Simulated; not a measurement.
**SiC (F-43m):C_Si, thermodynamic levels from a 54-atom cell**

Charge states of C_Si in SiC (F-43m), set against the band edges. Model: a cell of 54 host atoms with 1 Si taken out and 1 C put in.

Program: an electronic-structure code. Level of theory: place-levels on r2SCAN runs: charge-transition levels and formation energies with image-charge correction and potential alignment at the atomic sites. Results are calculated unless marked as measured.

**What experiment says.**

For SiC, cubic 3C zincblende (literature value), “Insight into the structural, elastic and electronic properties of a new orthorhombic 6O-SiC polytype” (2020, pmc:7200658) quotes earlier work: band gap (indirect gap) 2.4 eV [literature value; measurement temperature and method not stated].

### 1. Set-up

The cell holds 54 atoms: 26 Si and 28 C. Its edges and angles: a = 9.242 Å, b = 9.242 Å, c = 9.242 Å, α = 60.0°, β = 60.0°, γ = 60.0°. It derives from SiC (space group F-43m). Nearest the centre at fractional (0.333, 0.667, 0.667): C35 at 0.00 Å, C18 at 1.89 Å, C30 at 1.89 Å, C36 at 1.89 Å, C34 at 1.89 Å, Si53 at 3.08 Å, Si51 at 3.08 Å, Si47 at 3.08 Å.

Known beforehand: the electronic dielectric constant, 7.01, and the static one, 10.34, computed on the host (DFPT, PBEsol, on the LDA cell), and a cell off the functional's own equilibrium shifts the ionic part.

The cell's shortest repeat is 9.2 Å.

### 2. Charge states

A transition level is the Fermi level at which two charge states cost the same, so each charge needs its own total energy, at its own relaxed structure.

Each atom starts 0.05 Å or so off its site in a random direction: a symmetric start keeps its symmetry, and would miss off-centre moves and Jahn–Teller distortions. Forces are taken on a 2×2×2 shifted mesh. The cell holds 2 electrons more than the neutral one, with a uniform background that keeps it neutral on the whole.

The sampling was tested on the host first: at the k-points planned (1x1x1 shifted 0.25 0.25 0.25) its energy lies 0.119 eV an atom from the dense-mesh value, so the final energies take a denser sampling.

One state's input; the others differ in charge, spin, start and seed, and in occupations where the table says so.

Input file qm2.relax/input.yaml:

```yaml
crystal:
  lattice:
    - [0.0, 6.53484224, 6.53484224]
    - [6.53484224, 0.0, 6.53484224]
    - [6.53484224, 6.53484224, 0.0]
  atoms:
    - { symbol: Si, position: [0.0, 0.0, 0.0] }
    - { symbol: C, position: [0.08333333, 0.08333333, 0.08333333] }
[... 2 atom lines left out ...]
    - { symbol: Si, position: [0.0, 0.0, 0.66666667] }
[... 7 atom lines left out ...]
    - { symbol: Si, position: [0.0, 0.66666667, 0.0] }
[... 3 atom lines left out ...]
    - { symbol: Si, position: [0.0, 0.66666667, 0.66666667] }
    - { symbol: C, position: [0.08333333, 0.75, 0.75] }
[... 2 atom lines left out ...]
    - { symbol: Si, position: [0.33333333, 0.0, 0.33333333] }
[... 1 atom line left out ...]
    - { symbol: Si, position: [0.33333333, 0.0, 0.66666667] }
[... 1 atom line left out ...]
    - { symbol: Si, position: [0.33333333, 0.33333333, 0.0] }
[... 2 atom lines left out ...]
    - { symbol: C, position: [0.41666667, 0.41666667, 0.41666667] }
    - { symbol: Si, position: [0.33333333, 0.33333333, 0.66666667] }
    - { symbol: C, position: [0.41666667, 0.41666667, 0.75] }
    - { symbol: Si, position: [0.33333333, 0.66666667, 0.0] }
[... 1 atom line left out ...]
    - { symbol: Si, position: [0.33333333, 0.66666667, 0.33333333] }
    - { symbol: C, position: [0.41666667, 0.75, 0.41666667] }
    - { symbol: C, position: [0.33333333, 0.66666667, 0.66666667] }
    - { symbol: C, position: [0.41666667, 0.75, 0.75] }
[... 9 atom lines left out ...]
    - { symbol: C, position: [0.75, 0.41666667, 0.41666667] }
    - { symbol: Si, position: [0.66666667, 0.33333333, 0.66666667] }
    - { symbol: C, position: [0.75, 0.41666667, 0.75] }
[... 2 atom lines left out ...]
    - { symbol: Si, position: [0.66666667, 0.66666667, 0.33333333] }
[... 1 atom line left out ...]
    - { symbol: Si, position: [0.66666667, 0.66666667, 0.66666667] }
    - { symbol: C, position: [0.75, 0.75, 0.75] }
  host:
    repeats: [3, 3, 3]
    atoms:
      - { symbol: Si, position: [0.0, 0.0, 0.0] }
      - { symbol: C, position: [0.25, 0.25, 0.25] }
total_charge: -2
basis:
  ecutwfc: 500
  xc_grid: 2
hamiltonian:
  xc: r2scan
kpoints:
  mp_grid: { grid: [2, 2, 2], shift: [0.5, 0.5, 0.5] }
scf:
  occupations: { method: fixed }
  max_iter: 60
output:
  forces: true
  charged_corrections:
    epsilon: 7.01
    static_epsilon: 10.34
    defect_position: [0.333333, 0.666667, 0.666667]
relax:
  f_tol: 0.02
  max_steps: 80
  random_displacement: { amplitude: 0.05, seed: 1924 }
checkpoint:
  write: "../qm2.relax.run"
  compress: false
  write_wavefunctions: true
  write_every: 100000
```

Command:

```bash
$ dft run input.yaml --threads 4 --pin off --max-ram 7536MiB --backend cpu --events-out ev --progress --plain --runs-dir out
```

The run of this state that the levels use, under r2SCAN:

Input file qm2.point/input.yaml:

```yaml
crystal:
  checkpoint: "../qm2.relax.run"
  host: checkpoint
total_charge: -2
basis:
  ecutwfc: 500
  xc_grid: 2
hamiltonian:
  xc: r2scan
kpoints:
  mp_grid: { grid: [2, 2, 2], shift: [0.5, 0.5, 0.5] }
scf:
  occupations: { method: fixed }
  max_iter: 60
output:
  forces: true
  eigenvalues: true
  charged_corrections:
    epsilon: 7.01
    static_epsilon: 10.34
    defect_position: [0.333333, 0.666667, 0.666667]
  eigenstates: { localisation: true }
  populations: true
  band_densities: [{ bands: [v1, v1] }, { bands: [c1, c1] }]
  write_density: true
  write_potential: true
  volumetric_format: npy
  elf: true
checkpoint:
  read: "../qm2.relax.run"
  write: "../qm2.point.run"
  compress: false
  write_wavefunctions: false
  write_every: 100000
```

Relaxations under r2SCAN at a 2×2×2 shifted mesh; times on 4 threads of Arm Neoverse V1, shared host:

| charge | moment (μB) | occupations | outcome | steps | largest displacement against the far atoms (Å) | time |
| --- | --- | --- | --- | --- | --- | --- |
| −2 | 0 | fixed | converged | 5 | 0.19 | 2.2 min |
| −1 | 1 | fixed | converged | 5 | 0.19 | 5.2 min |
| 0 | 0 | fixed | converged | 5 | 0.18 | 2.1 min |
| +1 | 1 | fixed | converged | 9 | 0.20 | 7.5 min |
| +2 | 0 | fixed | converged | 10 | 0.21 | 3.6 min |
| −2 | 2 | fixed | converged | 8 | 0.19 | 8.1 min |
| +2 | 2 | fixed | converged | 5 | 0.20 | 5.3 min |

Single points under r2SCAN at a 2×2×2 shifted mesh; times on 4 threads of Arm Neoverse V1, shared host:

| charge | moment (μB) | occupations | outcome | time |
| --- | --- | --- | --- | --- |
| −2 | 0 | fixed | converged | 25 s |
| −1 | 1 | fixed | converged | 57 s |
| 0 | 0 | fixed | converged | 25 s |
| +1 | 1 | fixed | converged | 57 s |
| +2 | 0 | fixed | converged | 22 s |
| −2 | 2 | fixed | converged | 57 s |
| +2 | 2 | fixed | converged | 57 s |

Distances (Å) from C35 to the nearest atoms after relaxation with r2SCAN:

| charge | moment (μB) | 1. | 2. | 3. | 4. | 5. | 6. |
| --- | --- | --- | --- | --- | --- | --- | --- |
| −2 | 0 | C 1.70 | C 1.70 | C 1.70 | C 1.70 | Si 3.04 | Si 3.04 |
| −2 | 2 | C 1.69 | C 1.70 | C 1.70 | C 1.71 | Si 3.04 | Si 3.04 |
| −1 | 1 | C 1.70 | C 1.70 | C 1.70 | C 1.70 | Si 3.04 | Si 3.04 |
| 0 | 0 | C 1.70 | C 1.70 | C 1.70 | C 1.70 | Si 3.05 | Si 3.05 |
| +1 | 1 | C 1.68 | C 1.70 | C 1.70 | C 1.71 | Si 3.04 | Si 3.04 |
| +2 | 0 | C 1.66 | C 1.69 | C 1.70 | C 1.72 | Si 3.04 | Si 3.04 |
| +2 | 2 | C 1.69 | C 1.69 | C 1.69 | C 1.69 | Si 3.05 | Si 3.05 |

### 3. place-levels, r2SCAN

A charged cell interacts with its images and the background, and its potential has another zero than the host's. place-levels removes the first by a point-charge model, screened by the static dielectric constant since the ions have relaxed around the charge, and the second by comparing potentials at atoms far from the defect.

The host is a run of the defect-free crystal in the same cutoffs, grids and k-points, so that basis and sampling errors cancel in part in the differences. The host is run in a cell of 2 atoms on a matching mesh. Its band edges are searched through the zone by a band path, so the gap is smaller than, or equal to, that on the mesh. Chemical potentials are energies per atom of Si (diamond) and C (diamond), run with the same functional and cutoff. Carbon is taken as diamond, which semilocal functionals can put about 0.1 eV an atom over graphite.

Input file levels.point.yaml:

```yaml
host:
  run: host.point.run
states: [qm2.point.run, qm1_M1.point.run, q0.point.run, qp1_M1.point.run, qp2.point.run, qm2_M2.point.run, qp2_M2.point.run]
geometry_from:
  qm2.point.run: qm2.relax.run
  qm1_M1.point.run: qm1_M1.relax.run
  q0.point.run: q0.relax.run
  qp1_M1.point.run: qp1_M1.relax.run
  qp2.point.run: qp2.relax.run
  qm2_M2.point.run: qm2_M2.relax.run
  qp2_M2.point.run: qp2_M2.relax.run
  host.point.run: host.relax.run
chemical_potentials:
  Si:
    energy: -639.066011
    dataset: "<sha256 of the dataset>"
  C:
    energy: -251.555749
    dataset: <sha256 of the dataset>
epsilon: 7.01
static_epsilon: 10.34
vertical:
  - { from: qm2.point.run, to: qm2.point_neutral.run }
  - { from: qm1_M1.point.run, to: qm1_M1.point_neutral.run }
  - { from: qp1_M1.point.run, to: qp1_M1.point_neutral.run }
  - { from: qp2.point.run, to: qp2.point_neutral.run }
  - { from: qm2_M2.point.run, to: qm2_M2.point_neutral.run }
  - { from: qp2_M2.point.run, to: qp2_M2.point_neutral.run }
```

Command:

```bash
$ dft place-levels levels.point.yaml -- --threads 4 --pin off --max-ram 7536MiB
```

Numbers of over 12 decimals in the logs are rounded to 6 here.

What it wrote:

```text
[... repeated set-up lines and file paths are left out, and long positions are rounded to six places ...]
(+2/+1) 0.000 eV above the valence edge (-0.503 eV without the band-filling correction), 1.712 eV under the conduction edge; not on the lower envelope
(+1/0) 0.025 eV beneath the valence edge (-0.211 eV without the band-filling correction), in the valence band; not on the lower envelope
(0/-1) 1.761 eV above the valence edge (+2.546 eV without the band-filling correction), in the conduction band; not on the lower envelope
(-1/-2) 1.744 eV above the valence edge (+2.914 eV without the band-filling correction), in the conduction band; not on the lower envelope
(+2/0) 0.012 eV beneath the valence edge (-0.357 eV without the band-filling correction), in the valence band: charges between them are lowest nowhere
(0/-2) 1.753 eV above the valence edge (+2.730 eV without the band-filling correction), in the conduction band: charges between them are lowest nowhere
formation energy of charge +2: +4.023 eV with the Fermi level at the valence edge
formation energy of charge +1: +4.023 eV with the Fermi level at the valence edge
formation energy of charge 0: +3.998 eV with the Fermi level at the valence edge
formation energy of charge -1: +5.759 eV with the Fermi level at the valence edge
formation energy of charge -2: +7.504 eV with the Fermi level at the valence edge
vertical -2 to 0: no energy, since no alignment is typed
  the change from vertical[0].from (qm2.point.run) to vertical[0].to (qm2.point_neutral.run): by its potential at epsilon 7.01 it is spread over the cell along a vector, with an rms radius of about 6.3 Å (3.6 3.6 3.6 Å across the planes of the cell's [...]
vertical -1 to 0: no energy, since no alignment is typed
  the change from vertical[1].from (qm1_M1.point.run) to vertical[1].to (qm1_M1.point_neutral.run): by its potential at epsilon 7.01 it is spread over the cell along a vector, with an rms radius of about 6.3 Å (3.6 3.6 3.6 Å across the planes of the cell's [...]
vertical +1 to 0: no energy, since no alignment is typed
  the change from vertical[2].from (qp1_M1.point.run) to vertical[2].to (qp1_M1.point_neutral.run): by its potential at epsilon 7.01 it stands at 0.251 0.585 0.601, with an rms radius of about 5.0 Å (2.8 2.8 3.0 Å across the planes of the cell's vectors); [...]
vertical +2 to 0: no energy, since no alignment is typed
  the change from vertical[3].from (qp2.point.run) to vertical[3].to (qp2.point_neutral.run): by its potential at epsilon 7.01 it stands at 0.264 0.596 0.607, with an rms radius of about 5.0 Å (2.8 2.8 3.0 Å across the planes of the cell's vectors); [...]
vertical -2 to 0: no energy, since no alignment is typed
  the change from vertical[4].from (qm2_M2.point.run) to vertical[4].to (qm2_M2.point_neutral.run): by its potential at epsilon 7.01 it stands at 0.365 0.699 0.699, with an rms radius of about 5.3 Å (3.1 3.1 3.1 Å across the planes of the cell's vectors); [...]
vertical +2 to 0: no energy, since no alignment is typed
  the change from vertical[5].from (qp2_M2.point.run) to vertical[5].to (qp2_M2.point_neutral.run): by its potential at epsilon 7.01 it stands at 0.227 0.562 0.562, with an rms radius of about 4.8 Å (2.8 2.8 2.8 Å across the planes of the cell's vectors); [...]
  edges by r2scan, gap 1.712 eV; the host is sampled to repeats of 18.48 Å
  the defect's cells are sampled to repeats of 18.48 Å, like sampling
  charge +2: -23692.5447 eV with its correction of +0.129 eV, at epsilon 10.34, aligned at sites: -0.4242 eV, mean over 19 atomic sites at or beyond 4.62 Å from the defect at [0.3333, 0.6667, 0.6667], with +0.000000 for the charge's moments and without [...]
  charge +1: -23683.6732 eV with its correction of -0.059 eV, at epsilon 10.34, aligned at sites: -0.3035 eV, mean over 19 atomic sites at or beyond 4.62 Å from the defect at [0.3333, 0.6667, 0.6667], with +0.000000 for the charge's moments and without [...]
  charge 0: +0.000 eV for its dipole among its images, +0.000 omitted
  charge -1: -23662.5891 eV with its correction of +0.360 eV, at epsilon 10.34, aligned at sites: -0.1160 eV, mean over 19 atomic sites at or beyond 4.62 Å from the defect at [0.3333, 0.6667, 0.6667], with +0.000000 for the charge's moments and without [...]
  charge -2: -23650.3007 eV with its correction of +1.072 eV, at epsilon 10.34, aligned at sites: -0.0476 eV, mean over 19 atomic sites at or beyond 4.62 Å from the defect at [0.3333, 0.6667, 0.6667], with +0.000000 for the charge's moments and without [...]
  charge +2: states[6] (qp2_M2.point.run) stands 0.136 eV higher, with a moment of 2.00 μB against 0.00
  charge -2: states[5] (qm2_M2.point.run) stands 0.775 eV higher, with a moment of 2.00 μB against 0.00
  of states[4] (qp2.point.run): it parts from the run at its places by a charge that spreads by about 3 Å along one vector (1.3 Å or more is wide), by its potential at epsilon 7.01, taken for that of held ions (one typed too small widens it), where the cell [...]
  of states[3] (qp1_M1.point.run): it parts from the run at its places by a charge that spreads by about 3 Å along one vector (1.3 Å or more is wide), by its potential at epsilon 7.01, taken for that of held ions (one typed too small widens it), where the [...]
  of states[2] (q0.point.run): its alignment with the host at atomic sites is doubtful: the mean over the far sites moves by -0.1653 eV from their farther parts to their nearer, more than 0.05 eV. [...]
  of states[1] (qm1_M1.point.run): it parts from the run at its places by a charge that spreads by about 3.6 Å along one vector (1.3 Å or more is wide), by its potential at epsilon 7.01, taken for that of held ions (one typed too small widens it), where the [...]
  of states[0] (qm2.point.run): it parts from the run at its places by a charge that spreads by about 3.6 Å along one vector (1.3 Å or more is wide), by its potential at epsilon 7.01, taken for that of held ions (one typed too small widens it), where the cell [...]
  of states[6] (qp2_M2.point.run): it parts from the run at its places by a charge that spreads by about 2.8 Å along one vector (1.3 Å or more is wide), by its potential at epsilon 7.01, taken for that of held ions (one typed too small widens it), where the [...]
  of states[5] (qm2_M2.point.run): it parts from the run at its places by a charge that spreads by about 3.1 Å along one vector (1.3 Å or more is wide), by its potential at epsilon 7.01, taken for that of held ions (one typed too small widens it), where the [...]
  of vertical[0].from (qm2.point.run): it parts from the run at its places by a charge that spreads by about 3.6 Å along one vector (1.3 Å or more is wide), by its potential at epsilon 7.01, taken for that of held ions (one typed too small widens it), where [...]
  of vertical[1].from (qm1_M1.point.run): stability_check_not_made; [...]
  of vertical[2].from (qp1_M1.point.run): band_overlap_at_count; stability_check_not_made; of the run under geometry_from: band_overlap_at_count; [...]
  of vertical[3].from (qp2.point.run): band_overlap_at_count; of the run under geometry_from: band_overlap_at_count; [...]
  of vertical[4].from (qm2_M2.point.run): its moments are held at its close (magnetization.spin_locking), by a field of 0.470 eV a Bohr magneton, and its energy and levels are of the state that this holds: a run that lets them go can end lower; [...]
  of vertical[5].from (qp2_M2.point.run): its moments are held at its close (magnetization.spin_locking), by a field of 0.036 eV a Bohr magneton, and its energy and levels are of the state that this holds: a run that lets them go can end lower; [...]
```

It took 0.88 s on 4 threads of Arm Neoverse V1, shared host.

Under r2SCAN the gap is 1.71 eV, (+2/+1) 0.00 (with band filling), (+1/0) -0.02 (outside the gap) (with band filling), (0/−1) 1.76 (outside the gap) (with band filling), (−1/−2) 1.74 (outside the gap) (with band filling) eV.

(Part 1 of 2 ends here.)

[Logs are printed without paths, hosts, clocks, repeated set-up lines and the standing remarks that a program may print on its own settings, such as how far it seeks lower states.]

[Hosts, paths, dates, database ids (printed as entryN), source tags and the programs' standing remarks are cut or masked in the printed files.]

[Where a table of states has a column of steps, it counts the stored structures, which are thinned; the runs took as many ionic steps or more.]

[A defect's name tells the site on which it was built; relaxed atoms can leave that site.]

[For some hosts the program warned that the k-mesh of the response run may be too coarse for force constants and the static dielectric constant; such warnings are not shown here.]
